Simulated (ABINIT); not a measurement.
**KMgF3 (Pm-3m): G0W0 in ABINIT against the bands in the self-energy**

Wanted: the cheapest bands in the self-energy that holds the gap of KMgF3 (Pm-3m).

Method: PBE and many-body steps on it, plane waves, in ABINIT 10.8.3.

## 1. Set-up

The structure is cubic, space group Pm-3m (No. 221). The conventional cell has a = 3.986 Å, b = 3.986 Å, c = 3.986 Å, α = 90.00°, β = 90.00°, γ = 90.00°. K has 12 F at 2.82 Å nearest. Nearest to Mg lie 6 F at 1.99 Å. Nearest to F lie 2 Mg at 1.99 Å and 4 K at 2.82 Å. Farther neighbours and most contacts between anions are not listed.

The cell and positions come from the Crystallography Open Database and are kept as given unless a step says otherwise.

## 2. Screening, 2×2×2 mesh, 122 bands, screening to 176.9 eV

This step: ABINIT 10.8.3; RPA screening on PBE, plane waves, norm-conserving pseudopotentials.

The RPA dielectric matrix is built and inverted for each q.

File run.abi:

```
acell 3*1.0 Angstrom
rprim 
  3.985900000000 0.000000000000 0.000000000000
  0.000000000000 3.985900000000 0.000000000000
  0.000000000000 0.000000000000 3.985900000000
ntypat 3
znucl 19 12 9
natom 5
typat 1 2 3 3 3
xred 
  0.500000000000 0.500000000000 0.500000000000
  0.000000000000 0.000000000000 0.000000000000
  0.500000000000 0.000000000000 0.000000000000
  0.000000000000 0.500000000000 0.000000000000
  0.000000000000 0.000000000000 0.500000000000
pp_dirpath "pseudos"
pseudos "K.upf, Mg.upf, F.upf"
ecut 38
ngkpt 2 2 2
nshiftk 1
shiftk 0 0 0
kptopt 1
chksymbreak 0
istwfk *1
occopt 1
irdwfk 1
optdriver 3
nband 122
ecuteps 6.5
inclvkb 2
awtr 1
symchi 1
indata_prefix "in"
outdata_prefix "out"
tmpdata_prefix "tmp"
```

Launch:

```bash
> OMP_NUM_THREADS=1 mpirun -n 4 abinit run.abi > log
```

The program printed:

```text
.Version 10.8.3 of ABINIT. v10.8.2 released Aug 2026.

 Symmetries : space group Pm -3 m (#221); Bravais cP (primitive cubic)
[... echo of the input left out ...]
== DATASET  1 ==================================================================
-   mpi_nproc: 4, omp_nthreads: 1 (-1 if OMP is not activated)

--- !DatasetInfo
iteration_state: {dtset: 1, }
dimensions: {natom: 5, nkpt: 4, mband: 122, nsppol: 1, nspinor: 1, nspden: 1, mpw: 4801, }
cutoff_energies: {ecut:  38.0, pawecutdg:  -1.0, }
electrons: {nelect:   4.00000000E+01, charge:   0.00000000E+00, occopt:   1.00000000E+00, tsmear:   1.00000000E-02, }

 SCREENING: Calculation of the susceptibility and dielectric matrices

 Based on a program developped by R.W. Godby, V. Olevano, G. Onida, and L. Reining.
 Incorporated in ABINIT by V. Olevano, G.-M. Rignanese, and M. Torrent.
.Using double precision arithmetic ; gwpc =  8

[... cell and pseudopotentials left out ...]
--------------------------------------------------------------------------------

 ==== K-mesh for the wavefunctions ====
 Number of points in the irreducible wedge :     4
[... list of points left out ...]
 Together with 48 symmetry operations and time-reversal symmetry
 yields     8 points in the full Brillouin Zone.

 ==== Q-mesh for the screening function ====
 Number of points in the irreducible wedge :     4
[... list of points left out ...]
 Together with 48 symmetry operations and time-reversal symmetry
 yields     8 points in the full Brillouin Zone.

 setmesh: FFT mesh size selected  =    30x   30x   30
          total number of points  =        27000

 vcoul_init : cutoff-mode = AUXILIARY_FUNCTION
 q-points for optical limit:   1
     1)      0.000010    0.000020    0.000030

- screening: taking advantage of time-reversal symmetry
- Maximum band index for partially occupied states nbvw = 20
- Remaining bands to be divided among processors   nbcw = 102
- Number of bands treated by each node ~25

 Number of electrons calculated from density =   40.0000; Expected =   40.0000
 average of density, n =  0.093602
 r_s =    1.3663
 omega_plasma =   29.5119 [eV]

 calculating chi0 at frequencies [eV] :
  1    0.000000E+00    0.000000E+00
  2    0.000000E+00    2.951194E+01

--------------------------------------------------------------------------------
  q-point number  1        q = ( 0.000000, 0.000000, 0.000000) [r.l.u.]
--------------------------------------------------------------------------------
[... chi0 elements left out ...]
 For q-point:  0.000010 0.000020 0.000030
  dielectric constant =   2.0273
  dielectric constant without local fields =   2.1810

  Average fulfillment of the sum rule on Im[epsilon] for q-point    1 :     52.46  [%]
[... wings left out ...]
  q-point number  2        q = ( 0.500000, 0.000000, 0.000000) [r.l.u.]
--------------------------------------------------------------------------------
[... chi0 elements left out ...]
  Average fulfillment of the sum rule on Im[epsilon] for q-point    2 :     58.57  [%]

 [... 2 further q-points ...]
```

Run time: 14 s. Hardware: 4 MPI ranks of Arm Neoverse V1, shared host; peak memory 0.78 GiB.

Numbers from this step:

- ε∞ with local fields, on this mesh, along the program's q direction: 2.027
- the same without local fields: 2.181
- plasma frequency: 29.51 eV
- plane waves in the screening matrix: 341

Local fields lower ε∞ by 7 %. On a Γ-centred mesh this coarse the value itself is usually too large, while a short band sum pulls it down.

## 3. 28 bands

This step: G0W0 on PBE, plane waves, norm-conserving pseudopotentials.

Changes to run.abi since step 2:

```diff
@@ -26,8 +26,17 @@
 irdwfk 1
-optdriver 3
-nband 122
+optdriver 4
+nband 28
+gwcalctyp 0
+ecutsigx 38
+symsigma 1
+nkptgw 2
+kptgw 
+  0.5000000000 0.5000000000 0.5000000000
+  0.0000000000 0.0000000000 0.0000000000
+bdgw 
+  18 23
+  18 23
 ecuteps 6.5
-inclvkb 2
-awtr 1
-symchi 1
+irdscr 1
+ppmodel 1
 indata_prefix "in"
```

The program printed:

```text
.Version 10.8.3 of ABINIT. v10.8.2 released Aug 2026.

 Symmetries : space group Pm -3 m (#221); Bravais cP (primitive cubic)
[... echo of the input left out ...]
== DATASET  1 ==================================================================
-   mpi_nproc: 4, omp_nthreads: 1 (-1 if OMP is not activated)

--- !DatasetInfo
iteration_state: {dtset: 1, }
dimensions: {natom: 5, nkpt: 4, mband: 28, nsppol: 1, nspinor: 1, nspden: 1, mpw: 4801, }
cutoff_energies: {ecut:  38.0, pawecutdg:  -1.0, }
electrons: {nelect:   4.00000000E+01, charge:   0.00000000E+00, occopt:   1.00000000E+00, tsmear:   1.00000000E-02, }

 SIGMA: Calculation of the GW corrections

 Based on a program developped by R.W. Godby, V. Olevano, G. Onida, and L. Reining.
 Incorporated in ABINIT by V. Olevano, G.-M. Rignanese, and M. Torrent.
.Using double precision arithmetic ; gwpc =  8

[... cell and pseudopotentials left out ...]
--------------------------------------------------------------------------------

 ==== K-mesh for the wavefunctions ====
 Number of points in the irreducible wedge :     4
[... list of points left out ...]
 Together with 48 symmetry operations and time-reversal symmetry
 yields     8 points in the full Brillouin Zone.

 ==== Q-mesh for screening function ====
 Number of points in the irreducible wedge :     4
[... list of points left out ...]
 Together with 48 symmetry operations and time-reversal symmetry
 yields     8 points in the full Brillouin Zone.

 vcoul_init : cutoff-mode = AUXILIARY_FUNCTION
 q-points for optical limit:   1
     1)      0.000010    0.000020    0.000030
 setmesh: FFT mesh size selected  =    45x   45x   45
          total number of points  =        91125

 Number of electrons calculated from density =   40.0000; Expected =   40.0000
 average of density, n =  0.093602
 r_s =    1.3663
 omega_plasma =   29.5119 [eV]

 === KS Band Gaps ===
  >>>> For spin  1
   Minimum direct gap =   7.6793 [eV], located at k-point      :   0.0000  0.0000  0.0000
   Fundamental gap    =   7.3534 [eV], Top of valence bands at :   0.5000  0.5000  0.5000
                                       Bottom of conduction at :   0.0000  0.0000  0.0000
 SIGMA fundamental parameters:
 PLASMON POLE MODEL  1
 number of plane-waves for SigmaX                 4801
 number of plane-waves for SigmaC and W            341
 number of plane-waves for wavefunctions          4801
 number of bands                                    28
 number of independent spin polarizations            1
 number of spinorial components                      1
 number of k-points in IBZ                           4
 number of q-points in IBZ                           4
 number of symmetry operations                      48
 number of k-points in BZ                            8
 number of q-points in BZ                            8
 number of frequencies for dSigma/dE                 9
 frequency step for dSigma/dE [eV]                0.25
 number of omega for Sigma on real axis              0
 max omega for Sigma on real axis  [eV]           0.00
 zcut for avoiding poles [eV]                     0.10

 EPSILON^-1 parameters (SCR file):
 dimension of the eps^-1 matrix on file            341
 dimension of the eps^-1 matrix used               341
 number of plane-waves for wavefunctions          4801
 number of bands                                   122
 number of q-points in IBZ                           4
 number of frequencies                               2
 number of real frequencies                          1
 number of imag frequencies                          1

 matrix elements of self-energy operator (all in [eV])

 Perturbative Calculation

--- !SelfEnergy_ee
iteration_state: {dtset: 1, }
kpoint     : [   0.500,    0.500,    0.500, ]
spin       : 1
KS_gap     :   10.483
QP_gap     :   15.452
Delta_QP_KS:    4.969
data: !SigmaeeData |
     Band     E0 <VxcDFT>   SigX SigC(E0)      Z dSigC/dE  Sig(E)    E-E0       E
       18   0.825 -22.989 -30.354   5.879   0.836  -0.196 -24.231  -1.242  -0.417
       19   0.825 -22.989 -30.354   5.879   0.836  -0.196 -24.231  -1.242  -0.417
       20   0.825 -22.989 -30.354   5.879   0.836  -0.196 -24.231  -1.242  -0.417
       21  11.308 -11.314  -5.632  -1.623   0.918  -0.089  -7.587   3.727  15.036
       22  11.308 -11.314  -5.632  -1.623   0.918  -0.089  -7.587   3.727  15.036
       23  11.308 -11.314  -5.632  -1.623   0.918  -0.089  -7.587   3.727  15.036

--- !SelfEnergy_ee
iteration_state: {dtset: 1, }
kpoint     : [   0.000,    0.000,    0.000, ]
spin       : 1
KS_gap     :    7.679
QP_gap     :   11.519
Delta_QP_KS:    3.839
data: !SigmaeeData |
     Band     E0 <VxcDFT>   SigX SigC(E0)      Z dSigC/dE  Sig(E)    E-E0       E
[...]
21   8.179 -10.716  -6.020  -1.823   0.912  -0.096  -8.096   2.620  10.799
       22  10.942 -10.106  -4.678  -1.835   0.917  -0.091  -6.812   3.294  14.236
       23  10.942 -10.106  -4.678  -1.835   0.917  -0.091  -6.812   3.294  14.236

== END DATASET(S) ==============================================================
================================================================================

 -outvars: echo values of variables after computation  --------
           etotal      0.0000000000E+00
            nband          28
             nkpt           4
          spgroup         221
 [... the other variables as echoed above ...]

 Calculation completed.
```

Elapsed: 5.5 s, on 4 MPI ranks; peak memory 0.67 GiB; 22 s of CPU time.

Numbers from this step:

```yaml
g0w0_gap_on_the_points_computed: 11.22 eV
starting_gap_on_the_mesh: 7.353 eV
k_of_the_valence_top: 0.5, 0.5, 0.5
k_of_the_conduction_bottom: 0, 0, 0
z_at_the_valence_top: 0.836
z_at_the_conduction_bottom: 0.912
least_direct_g0w0_gap_on_the_computed_points: 11.52 eV
```

## 4. 29 bands

Changes to run.abi since step 3:

```diff
@@ -27,3 +27,3 @@
 optdriver 4
-nband 28
+nband 29
 gwcalctyp 0
```

The program printed:

```text
.Version 10.8.3 of ABINIT. v10.8.2 released Aug 2026.

 Symmetries : space group Pm -3 m (#221); Bravais cP (primitive cubic)
[... echo of the input left out ...]
== DATASET  1 ==================================================================
-   mpi_nproc: 4, omp_nthreads: 1 (-1 if OMP is not activated)

--- !DatasetInfo
iteration_state: {dtset: 1, }
dimensions: {natom: 5, nkpt: 4, mband: 29, nsppol: 1, nspinor: 1, nspden: 1, mpw: 4801, }
cutoff_energies: {ecut:  38.0, pawecutdg:  -1.0, }
electrons: {nelect:   4.00000000E+01, charge:   0.00000000E+00, occopt:   1.00000000E+00, tsmear:   1.00000000E-02, }

 SIGMA: Calculation of the GW corrections

 Based on a program developped by R.W. Godby, V. Olevano, G. Onida, and L. Reining.
 Incorporated in ABINIT by V. Olevano, G.-M. Rignanese, and M. Torrent.
.Using double precision arithmetic ; gwpc =  8

[... cell and pseudopotentials left out ...]
--------------------------------------------------------------------------------

 ==== K-mesh for the wavefunctions ====
 Number of points in the irreducible wedge :     4
[... list of points left out ...]
 Together with 48 symmetry operations and time-reversal symmetry
 yields     8 points in the full Brillouin Zone.

 ==== Q-mesh for screening function ====
 Number of points in the irreducible wedge :     4
[... list of points left out ...]
 Together with 48 symmetry operations and time-reversal symmetry
 yields     8 points in the full Brillouin Zone.

 vcoul_init : cutoff-mode = AUXILIARY_FUNCTION
 q-points for optical limit:   1
     1)      0.000010    0.000020    0.000030
 setmesh: FFT mesh size selected  =    45x   45x   45
          total number of points  =        91125

 Number of electrons calculated from density =   40.0000; Expected =   40.0000
[...]
number of omega for Sigma on real axis              0
 max omega for Sigma on real axis  [eV]           0.00
 zcut for avoiding poles [eV]                     0.10

 EPSILON^-1 parameters (SCR file):
 dimension of the eps^-1 matrix on file            341
 dimension of the eps^-1 matrix used               341
 number of plane-waves for wavefunctions          4801
 number of bands                                   122
 number of q-points in IBZ                           4
 number of frequencies                               2
 number of real frequencies                          1
 number of imag frequencies                          1

 matrix elements of self-energy operator (all in [eV])

 Perturbative Calculation

--- !SelfEnergy_ee
iteration_state: {dtset: 1, }
kpoint     : [   0.500,    0.500,    0.500, ]
spin       : 1
KS_gap     :   10.483
QP_gap     :   15.412
Delta_QP_KS:    4.929
data: !SigmaeeData |
     Band     E0 <VxcDFT>   SigX SigC(E0)      Z dSigC/dE  Sig(E)    E-E0       E
       18   0.825 -22.989 -30.354   5.821   0.835  -0.197 -24.278  -1.289  -0.464
       19   0.825 -22.989 -30.354   5.821   0.835  -0.197 -24.278  -1.289  -0.464
       20   0.825 -22.989 -30.354   5.821   0.835  -0.197 -24.278  -1.289  -0.464
[...]
--- !SelfEnergy_ee
iteration_state: {dtset: 1, }
kpoint     : [   0.000,    0.000,    0.000, ]
spin       : 1
KS_gap     :    7.679
QP_gap     :   11.436
Delta_QP_KS:    3.757
data: !SigmaeeData |
     Band     E0 <VxcDFT>   SigX SigC(E0)      Z dSigC/dE  Sig(E)    E-E0       E
[...]
22  10.942 -10.106  -4.678  -1.861   0.916  -0.091  -6.838   3.269  14.210
       23  10.942 -10.106  -4.678  -1.861   0.916  -0.091  -6.838   3.269  14.210

== END DATASET(S) ==============================================================
================================================================================

 -outvars: echo values of variables after computation  --------
           etotal      0.0000000000E+00
            nband          29
             nkpt           4
          spgroup         221
 [... the other variables as echoed above ...]

 Calculation completed.
```

Wall time 5.8 s (4 MPI ranks); peak memory 0.67 GiB; 23 s of CPU time.

Numbers from this step:

| Item | Value |
| --- | --- |
| G0W0 gap on the points computed | 11.13 eV |
| starting gap on the mesh | 7.353 eV |
| k of the valence top | 0.5, 0.5, 0.5 |
| k of the conduction bottom | 0, 0, 0 |
| Z at the valence top | 0.835 |
| Z at the conduction bottom | 0.909 |
| least direct G0W0 gap on the computed points | 11.44 eV |

(Continued in part 2 of 2.)

[Paths, hosts, dates, memory and timing lines, banners, echoed tables and standing remarks are left out of the program output.]

[Logs are printed without paths, hosts, clocks, repeated set-up lines and the standing remarks that a program may print on its own settings, such as how far it seeks lower states.]

[Runs of the session that timed out or met a known fault of the program may be left out.]

[Hosts, paths, dates, database ids (printed as entryN), source tags and the programs' standing remarks are cut or masked in the printed files.]

[G0W0 gaps are taken among the corrected bands and points alone; a level outside them can change the order at an edge.]

[Where the unnamed code stands beside ABINIT at settings called matched, ABINIT's density can come from a denser mesh and the files from another edition; pairs whose starting gaps differed by over 0.03 eV were left out, so agreement reads better than it is.]
